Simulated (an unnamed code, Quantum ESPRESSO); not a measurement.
# TbAl (Pm-3m): what a setting does to the phonons, part 2 of 4

Which settings are enough for the phonons of TbAl (Pm-3m)?

Quantum ESPRESSO 7.5; DFT PBEsol, scalar-relativistic, plane waves, PseudoDojo norm-conserving, 4f in core pseudopotentials.

So far. Step 5 (Linear response at Γ): The acoustic modes at Γ come out as far as 1.3 cm⁻¹ from zero, where they should vanish, a small numerical error.

## (6) Zone-centre analysis

A rigid shift of the crystal must cost nothing, but grids and finite bases break this; the acoustic sum rule is imposed before the matrix is diagonalised again.

The input, dynmat.in:

```
 &input
    fildyn='g.dyn',
    asr='simple',
 /
```

Started as:

```console
dynmat.x -in dynmat.in > dynmat.out
```

The log of the run:

```text
[banner, memory and clock lines left out]
Program DYNMAT v.7.5

     Reading Dynamical Matrix from file g.dyn
     ...Force constants read
     ...epsilon and Z* not read (not found on file)
     A direction for q was not specified:TO-LO splitting will be absent

     Polarizability (A^3 units)
     multiply by 1.000000 for Clausius-Mossotti correction
         0.000000    0.000000    0.000000
         0.000000    0.000000    0.000000
         0.000000    0.000000    0.000000

     IR activities are in (D/A)^2/amu units

# mode   [cm-1]    [THz]      IR
    1     -0.00   -0.0000    0.0000
    2      0.00    0.0000    0.0000
    3      0.00    0.0000    0.0000
    4    227.18    6.8106    0.0000
    5    227.18    6.8106    0.0000
    6    227.18    6.8106    0.0000
```

Zone-centre frequencies as printed; negative means imaginary. Modes:

```
mode  frequency (cm⁻¹)
   1                 0
   2                 0
   3                 0
   4             227.2
   5             227.2
   6             227.2
```

The rule moves no optical mode by more than 0.1 cm⁻¹.

## (7) Ground state, degauss 0.003 Ry

Smearing blurs the Fermi surface: a wide one hides Kohn anomalies, a narrow one needs more k-points.

The input, scf.in:

```
 &control
    calculation='scf',
    prefix='x',
    outdir='./tmp',
    pseudo_dir='./pseudo',
    tprnfor=.true.,
    tstress=.true.,
 /
 &system
    ibrav=1,
    celldm(1)=6.72530188,
    nat=2,
    ntyp=2,
    ecutwfc=42.0,
    input_dft='pbesol',
    occupations='smearing',
    smearing='mv',
    degauss=0.003,
 /
 &electrons
    conv_thr=1.0d-12,
    mixing_beta=0.7,
    electron_maxstep=100,
 /
ATOMIC_SPECIES
 Tb    158.9254  Tb.upf
 Al     26.9815  Al.upf
ATOMIC_POSITIONS crystal
 Tb     0.500000000   0.500000000   0.500000000
 Al     0.000000000   0.000000000   0.000000000
K_POINTS automatic
 8 8 8 0 0 0
```

Started as:

```console
OMP_NUM_THREADS=1 mpirun -n 4 pw.x -nk 4 -in scf.in > scf.out
```

The log of the run:

```text
[banners, grids, parts of the stress and lines that vanish by symmetry left out]
[banner, memory and clock lines left out]
Program PWSCF v.7.5

[...]
Exchange-correlation= PBESOL
                           (   1   4  10   8   0   0   0)
[...]
kinetic-energy cutoff     =      42.0000  Ry
     charge density cutoff     =     168.0000  Ry
     scf convergence threshold =      1.0E-12
[...]
Exchange-correlation= PBESOL
                           (   1   4  10   8   0   0   0)
[...]
48 Sym. Ops., with inversion, found
[...]
number of k points=    35  Marzari-Vanderbilt smearing, width (Ry)=  0.0030
[...]
End of self-consistent calculation
[...]
the Fermi energy is    10.1521 ev
!    total energy              =     -89.80012654 Ry
[...]
convergence has been achieved in  10 iterations
[...]
atom    1 type  1   force =     0.00000000    0.00000000    0.00000000
     atom    2 type  2   force =     0.00000000    0.00000000    0.00000000
     Total force =     0.000000     Total SCF correction =     0.000000
[...]
total   stress  (Ry/bohr**3)                   (kbar)     P=       -2.14
[...]
XML data file, charge density, pseudopotentials, collected wavefunctions
```

## (8) Zone-centre response, degauss 0.003 Ry

It starts from a fresh copy of the ground state of step 7.

The input, ph.in:

```
phonons
 &inputph
    prefix='x',
    outdir='./tmp',
    fildyn='s.dyn',
    tr2_ph=1.0d-18,
    alpha_mix(1)=0.4,
    nmix_ph=8,
 /
0.000000000 0.000000000 0.000000000
```

Started as:

```console
OMP_NUM_THREADS=1 mpirun -n 4 ph.x -nk 4 -in ph.in > ph.out
```

The log of the run:

```text
[banners, grids, parts of the stress and lines that vanish by symmetry left out]
[banner, memory and clock lines left out]
Program PHONON v.7.5

[...]
Exchange-correlation= PBESOL
                           (   1   4  10   8   0   0   0)
[...]
kinetic-energy cut-off    =      42.0000  Ry
     charge density cut-off    =     168.0000  Ry
     convergence threshold     =      1.0E-18
[...]
Exchange-correlation= PBESOL
                           (   1   4  10   8   0   0   0)
[...]
q = (   0.0000000   0.0000000   0.0000000 )
     49 Sym.Ops. (with q -> -q+G )
     G cutoff =  192.4745  (  11075 G-vectors)     FFT grid: ( 27, 27, 27)
     number of k points=    35  Marzari-Vanderbilt smearing, width (Ry)=  0.0030
[...]
Mode symmetry, O_h (m-3m)  point group:
[...]
Representation #   1 modes #   1   2   3
[...]
End of self-consistent calculation
     Convergence has been achieved
     Representation #   2 modes #   4   5   6
[...]
End of self-consistent calculation
     Convergence has been achieved
[...]
q = (    0.000000000   0.000000000   0.000000000 )
[...]
freq (    1) =      -0.037876 [THz] =      -1.263419 [cm-1]
     freq (    2) =      -0.037876 [THz] =      -1.263419 [cm-1]
     freq (    3) =      -0.037876 [THz] =      -1.263419 [cm-1]
     freq (    4) =       6.781792 [THz] =     226.216217 [cm-1]
     freq (    5) =       6.781792 [THz] =     226.216217 [cm-1]
     freq (    6) =       6.781792 [THz] =     226.216217 [cm-1]
[...]
Mode symmetry, O_h (m-3m)  point group:
     freq (   1-   3) =         -1.3  [cm-1]   --> T_1u G_15  G_4- I
     freq (   4-   6) =        226.2  [cm-1]   --> T_1u G_15  G_4- I
```

## (9) Self-consistent run for the response, degauss 0.006 Ry

scf.in: that of step 7 with these lines changed.

```diff
@@ -17,3 +17,3 @@
     smearing='mv',
-    degauss=0.003,
+    degauss=0.006,
  /
```

Started as:

```console
OMP_NUM_THREADS=1 mpirun -n 4 pw.x -nk 4 -in scf.in > scf.out
```

The log of the run:

```text
[banners, grids, parts of the stress and lines that vanish by symmetry left out]
[banner, memory and clock lines left out]
Program PWSCF v.7.5

[...]
Exchange-correlation= PBESOL
                           (   1   4  10   8   0   0   0)
[...]
kinetic-energy cutoff     =      42.0000  Ry
     charge density cutoff     =     168.0000  Ry
     scf convergence threshold =      1.0E-12
[...]
Exchange-correlation= PBESOL
                           (   1   4  10   8   0   0   0)
[...]
48 Sym. Ops., with inversion, found
[...]
number of k points=    35  Marzari-Vanderbilt smearing, width (Ry)=  0.0060
[...]
End of self-consistent calculation
[...]
the Fermi energy is    10.1696 ev
!    total energy              =     -89.80012092 Ry
[...]
convergence has been achieved in  10 iterations
[...]
atom    1 type  1   force =     0.00000000    0.00000000    0.00000000
     atom    2 type  2   force =     0.00000000    0.00000000    0.00000000
     Total force =     0.000000     Total SCF correction =     0.000000
[...]
total   stress  (Ry/bohr**3)                   (kbar)     P=       -1.88
[...]
XML data file, charge density, pseudopotentials, collected wavefunctions
```

## (10) Linear response at Γ, degauss 0.006 Ry

It starts from a fresh copy of the ground state of step 9.

ph.in is that of step 8.

Started as:

```console
OMP_NUM_THREADS=1 mpirun -n 4 ph.x -nk 4 -in ph.in > ph.out
```

The log of the run:

```text
[banners, grids, parts of the stress and lines that vanish by symmetry left out]
[banner, memory and clock lines left out]
Program PHONON v.7.5

[...]
Exchange-correlation= PBESOL
                           (   1   4  10   8   0   0   0)
[...]
kinetic-energy cut-off    =      42.0000  Ry
     charge density cut-off    =     168.0000  Ry
     convergence threshold     =      1.0E-18
[...]
Exchange-correlation= PBESOL
                           (   1   4  10   8   0   0   0)
[...]
q = (   0.0000000   0.0000000   0.0000000 )
     49 Sym.Ops. (with q -> -q+G )
     G cutoff =  192.4745  (  11075 G-vectors)     FFT grid: ( 27, 27, 27)
     number of k points=    35  Marzari-Vanderbilt smearing, width (Ry)=  0.0060
[...]
Mode symmetry, O_h (m-3m)  point group:
[...]
Representation #   1 modes #   1   2   3
[...]
End of self-consistent calculation
     Convergence has been achieved
     Representation #   2 modes #   4   5   6
[...]
End of self-consistent calculation
     Convergence has been achieved
[...]
q = (    0.000000000   0.000000000   0.000000000 )
[...]
freq (    1) =      -0.038572 [THz] =      -1.286619 [cm-1]
     freq (    2) =      -0.038572 [THz] =      -1.286619 [cm-1]
     freq (    3) =      -0.038572 [THz] =      -1.286619 [cm-1]
     freq (    4) =       6.787268 [THz] =     226.398883 [cm-1]
     freq (    5) =       6.787268 [THz] =     226.398883 [cm-1]
     freq (    6) =       6.787268 [THz] =     226.398883 [cm-1]
[...]
Mode symmetry, O_h (m-3m)  point group:
     freq (   1-   3) =         -1.3  [cm-1]   --> T_1u G_15  G_4- I
     freq (   4-   6) =        226.4  [cm-1]   --> T_1u G_15  G_4- I
```

## (11) Self-consistent run for the response, degauss 0.01 Ry

scf.in: that of step 9 with these lines changed.

```diff
@@ -17,3 +17,3 @@
     smearing='mv',
-    degauss=0.006,
+    degauss=0.01,
  /
```

Started as:

```console
OMP_NUM_THREADS=1 mpirun -n 4 pw.x -nk 4 -in scf.in > scf.out
```

The log of the run:

```text
[banners, grids, parts of the stress and lines that vanish by symmetry left out]
[banner, memory and clock lines left out]
Program PWSCF v.7.5

[...]
Exchange-correlation= PBESOL
                           (   1   4  10   8   0   0   0)
[...]
kinetic-energy cutoff     =      42.0000  Ry
     charge density cutoff     =     168.0000  Ry
     scf convergence threshold =      1.0E-12
[...]
Exchange-correlation= PBESOL
                           (   1   4  10   8   0   0   0)
[...]
48 Sym. Ops., with inversion, found
[...]
number of k points=    35  Marzari-Vanderbilt smearing, width (Ry)=  0.0100
[...]
End of self-consistent calculation
[...]
the Fermi energy is    10.1876 ev
!    total energy              =     -89.80011849 Ry
[...]
convergence has been achieved in  10 iterations
[...]
atom    1 type  1   force =     0.00000000    0.00000000    0.00000000
     atom    2 type  2   force =     0.00000000    0.00000000    0.00000000
     Total force =     0.000000     Total SCF correction =     0.000000
[...]
total   stress  (Ry/bohr**3)                   (kbar)     P=       -1.84
[...]
XML data file, charge density, pseudopotentials, collected wavefunctions
```

## (12) Linear response at Γ, degauss 0.01 Ry

It starts from a fresh copy of the ground state of step 11.

ph.in is that of step 10.

Started as:

```console
OMP_NUM_THREADS=1 mpirun -n 4 ph.x -nk 4 -in ph.in > ph.out
```

The log of the run:

```text
[banners, grids, parts of the stress and lines that vanish by symmetry left out]
[banner, memory and clock lines left out]
Program PHONON v.7.5

[...]
Exchange-correlation= PBESOL
                           (   1   4  10   8   0   0   0)
[...]
kinetic-energy cut-off    =      42.0000  Ry
     charge density cut-off    =     168.0000  Ry
     convergence threshold     =      1.0E-18
[...]
Exchange-correlation= PBESOL
                           (   1   4  10   8   0   0   0)
[...]
q = (   0.0000000   0.0000000   0.0000000 )
     49 Sym.Ops. (with q -> -q+G )
     G cutoff =  192.4745  (  11075 G-vectors)     FFT grid: ( 27, 27, 27)
     number of k points=    35  Marzari-Vanderbilt smearing, width (Ry)=  0.0100
[...]
Mode symmetry, O_h (m-3m)  point group:
[...]
Representation #   1 modes #   1   2   3
[...]
End of self-consistent calculation
     Convergence has been achieved
     Representation #   2 modes #   4   5   6
[...]
End of self-consistent calculation
     Convergence has been achieved
[...]
q = (    0.000000000   0.000000000   0.000000000 )
[...]
freq (    1) =      -0.038532 [THz] =      -1.285290 [cm-1]
     freq (    2) =      -0.038532 [THz] =      -1.285290 [cm-1]
     freq (    3) =      -0.038532 [THz] =      -1.285290 [cm-1]
     freq (    4) =       6.791167 [THz] =     226.528934 [cm-1]
     freq (    5) =       6.791167 [THz] =     226.528934 [cm-1]
     freq (    6) =       6.791167 [THz] =     226.528934 [cm-1]
[...]
Mode symmetry, O_h (m-3m)  point group:
     freq (   1-   3) =         -1.3  [cm-1]   --> T_1u G_15  G_4- I
     freq (   4-   6) =        226.5  [cm-1]   --> T_1u G_15  G_4- I
```

The highest optical mode lies at 226.5 cm⁻¹, +0.1 from the run before.

## (13) Ground state, degauss 0.02 Ry

scf.in: that of step 11 with these lines changed.

```diff
@@ -17,3 +17,3 @@
     smearing='mv',
-    degauss=0.01,
+    degauss=0.02,
  /
```

Started as:

```console
OMP_NUM_THREADS=1 mpirun -n 4 pw.x -nk 4 -in scf.in > scf.out
```

The log of the run:

```text
[banners, grids, parts of the stress and lines that vanish by symmetry left out]
[banner, memory and clock lines left out]
Program PWSCF v.7.5

[...]
Exchange-correlation= PBESOL
                           (   1   4  10   8   0   0   0)
[...]
kinetic-energy cutoff     =      42.0000  Ry
     charge density cutoff     =     168.0000  Ry
     scf convergence threshold =      1.0E-12
[...]
Exchange-correlation= PBESOL
                           (   1   4  10   8   0   0   0)
[...]
48 Sym. Ops., with inversion, found
[...]
number of k points=    35  Marzari-Vanderbilt smearing, width (Ry)=  0.0200
[...]
End of self-consistent calculation
[...]
the Fermi energy is    10.1921 ev
!    total energy              =     -89.79998993 Ry
[...]
convergence has been achieved in  10 iterations
[...]
atom    1 type  1   force =     0.00000000    0.00000000    0.00000000
     atom    2 type  2   force =     0.00000000    0.00000000    0.00000000
     Total force =     0.000000     Total SCF correction =     0.000000
[...]
total   stress  (Ry/bohr**3)                   (kbar)     P=       -1.30
[...]
XML data file, charge density, pseudopotentials, collected wavefunctions
```

## (14) Linear response at Γ, degauss 0.02 Ry

It starts from a fresh copy of the ground state of step 13.

ph.in is that of step 12.

Started as:

```console
OMP_NUM_THREADS=1 mpirun -n 4 ph.x -nk 4 -in ph.in > ph.out
```

The log of the run:

```text
[banners, grids, parts of the stress and lines that vanish by symmetry left out]
[banner, memory and clock lines left out]
Program PHONON v.7.5

[...]
Exchange-correlation= PBESOL
                           (   1   4  10   8   0   0   0)
[...]
kinetic-energy cut-off    =      42.0000  Ry
     charge density cut-off    =     168.0000  Ry
     convergence threshold     =      1.0E-18
[...]
Exchange-correlation= PBESOL
                           (   1   4  10   8   0   0   0)
[...]
q = (   0.0000000   0.0000000   0.0000000 )
     49 Sym.Ops. (with q -> -q+G )
     G cutoff =  192.4745  (  11075 G-vectors)     FFT grid: ( 27, 27, 27)
     number of k points=    35  Marzari-Vanderbilt smearing, width (Ry)=  0.0200
[...]
Mode symmetry, O_h (m-3m)  point group:
[...]
Representation #   1 modes #   1   2   3
[...]
End of self-consistent calculation
     Convergence has been achieved
     Representation #   2 modes #   4   5   6
[...]
End of self-consistent calculation
     Convergence has been achieved
[...]
q = (    0.000000000   0.000000000   0.000000000 )
[...]
freq (    1) =      -0.038964 [THz] =      -1.299712 [cm-1]
     freq (    2) =      -0.038964 [THz] =      -1.299712 [cm-1]
     freq (    3) =      -0.038964 [THz] =      -1.299712 [cm-1]
     freq (    4) =       6.810055 [THz] =     227.158981 [cm-1]
     freq (    5) =       6.810055 [THz] =     227.158981 [cm-1]
     freq (    6) =       6.810055 [THz] =     227.158981 [cm-1]
[...]
Mode symmetry, O_h (m-3m)  point group:
     freq (   1-   3) =         -1.3  [cm-1]   --> T_1u G_15  G_4- I
     freq (   4-   6) =        227.2  [cm-1]   --> T_1u G_15  G_4- I
```

The highest optical mode lies at 227.2 cm⁻¹, +0.6 from the run before.

## (15) Ground state, degauss 0.04 Ry

scf.in: that of step 13 with these lines changed.

```diff
@@ -17,3 +17,3 @@
     smearing='mv',
-    degauss=0.02,
+    degauss=0.04,
  /
```

Started as:

```console
OMP_NUM_THREADS=1 mpirun -n 4 pw.x -nk 4 -in scf.in > scf.out
```

The log of the run:

```text
[banners, grids, parts of the stress and lines that vanish by symmetry left out]
[banner, memory and clock lines left out]
Program PWSCF v.7.5

[...]
Exchange-correlation= PBESOL
                           (   1   4  10   8   0   0   0)
[...]
kinetic-energy cutoff     =      42.0000  Ry
     charge density cutoff     =     168.0000  Ry
     scf convergence threshold =      1.0E-12
[...]
Exchange-correlation= PBESOL
                           (   1   4  10   8   0   0   0)
[...]
48 Sym. Ops., with inversion, found
[...]
number of k points=    35  Marzari-Vanderbilt smearing, width (Ry)=  0.0400
[...]
End of self-consistent calculation
[...]
the Fermi energy is    10.1411 ev
!    total energy              =     -89.79874694 Ry
[...]
convergence has been achieved in  10 iterations
[...]
atom    1 type  1   force =     0.00000000    0.00000000    0.00000000
     atom    2 type  2   force =     0.00000000    0.00000000    0.00000000
     Total force =     0.000000     Total SCF correction =     0.000000
[...]
total   stress  (Ry/bohr**3)                   (kbar)     P=       -0.45
[...]
XML data file, charge density, pseudopotentials, collected wavefunctions
```

## (16) Linear response at Γ, degauss 0.04 Ry

It starts from a fresh copy of the ground state of step 15.

ph.in is that of step 14.

Started as:

```console
OMP_NUM_THREADS=1 mpirun -n 4 ph.x -nk 4 -in ph.in > ph.out
```

The log of the run:

```text
[banners, grids, parts of the stress and lines that vanish by symmetry left out]
[banner, memory and clock lines left out]
Program PHONON v.7.5

[...]
Exchange-correlation= PBESOL
                           (   1   4  10   8   0   0   0)
[...]
kinetic-energy cut-off    =      42.0000  Ry
     charge density cut-off    =     168.0000  Ry
     convergence threshold     =      1.0E-18
[...]
Exchange-correlation= PBESOL
                           (   1   4  10   8   0   0   0)
[...]
q = (   0.0000000   0.0000000   0.0000000 )
     49 Sym.Ops. (with q -> -q+G )
     G cutoff =  192.4745  (  11075 G-vectors)     FFT grid: ( 27, 27, 27)
     number of k points=    35  Marzari-Vanderbilt smearing, width (Ry)=  0.0400
[...]
Mode symmetry, O_h (m-3m)  point group:
[...]
Representation #   1 modes #   1   2   3
[...]
End of self-consistent calculation
     Convergence has been achieved
     Representation #   2 modes #   4   5   6
[...]
End of self-consistent calculation
     Convergence has been achieved
[...]
q = (    0.000000000   0.000000000   0.000000000 )
[...]
freq (    1) =      -0.035690 [THz] =      -1.190497 [cm-1]
     freq (    2) =      -0.035690 [THz] =      -1.190497 [cm-1]
     freq (    3) =      -0.035690 [THz] =      -1.190497 [cm-1]
     freq (    4) =       6.830072 [THz] =     227.826676 [cm-1]
     freq (    5) =       6.830072 [THz] =     227.826676 [cm-1]
     freq (    6) =       6.830072 [THz] =     227.826676 [cm-1]
[...]
Mode symmetry, O_h (m-3m)  point group:
     freq (   1-   3) =         -1.2  [cm-1]   --> T_1u G_15  G_4- I
     freq (   4-   6) =        227.8  [cm-1]   --> T_1u G_15  G_4- I
```

## (17) Self-consistent run for the response, degauss 0.08 Ry

scf.in: that of step 15 with these lines changed.

```diff
@@ -17,3 +17,3 @@
     smearing='mv',
-    degauss=0.04,
+    degauss=0.08,
  /
```

Started as:

```console
OMP_NUM_THREADS=1 mpirun -n 4 pw.x -nk 4 -in scf.in > scf.out
```

The log of the run:

```text
[banners, grids, parts of the stress and lines that vanish by symmetry left out]
[banner, memory and clock lines left out]
Program PWSCF v.7.5

[...]
Exchange-correlation= PBESOL
                           (   1   4  10   8   0   0   0)
[...]
kinetic-energy cutoff     =      42.0000  Ry
     charge density cutoff     =     168.0000  Ry
     scf convergence threshold =      1.0E-12
[...]
Exchange-correlation= PBESOL
                           (   1   4  10   8   0   0   0)
[...]
48 Sym. Ops., with inversion, found
[...]
number of k points=    35  Marzari-Vanderbilt smearing, width (Ry)=  0.0800
[...]
End of self-consistent calculation
[...]
the Fermi energy is    10.1392 ev
!    total energy              =     -89.79607590 Ry
[...]
convergence has been achieved in  10 iterations
[...]
atom    1 type  1   force =     0.00000000    0.00000000    0.00000000
     atom    2 type  2   force =     0.00000000    0.00000000    0.00000000
     Total force =     0.000000     Total SCF correction =     0.000000
[...]
total   stress  (Ry/bohr**3)                   (kbar)     P=        4.36
[...]
XML data file, charge density, pseudopotentials, collected wavefunctions
```

[end of part 2 of 4]

[Host names and launcher messages were left out of these logs when they were recorded.]

[Logs are printed without paths, hosts, clocks, repeated set-up lines and the standing remarks that a program may print on its own settings, such as how far it seeks lower states.]

[Hosts, paths, dates, database ids (printed as entryN), source tags and the programs' standing remarks are cut or masked in the printed files.]
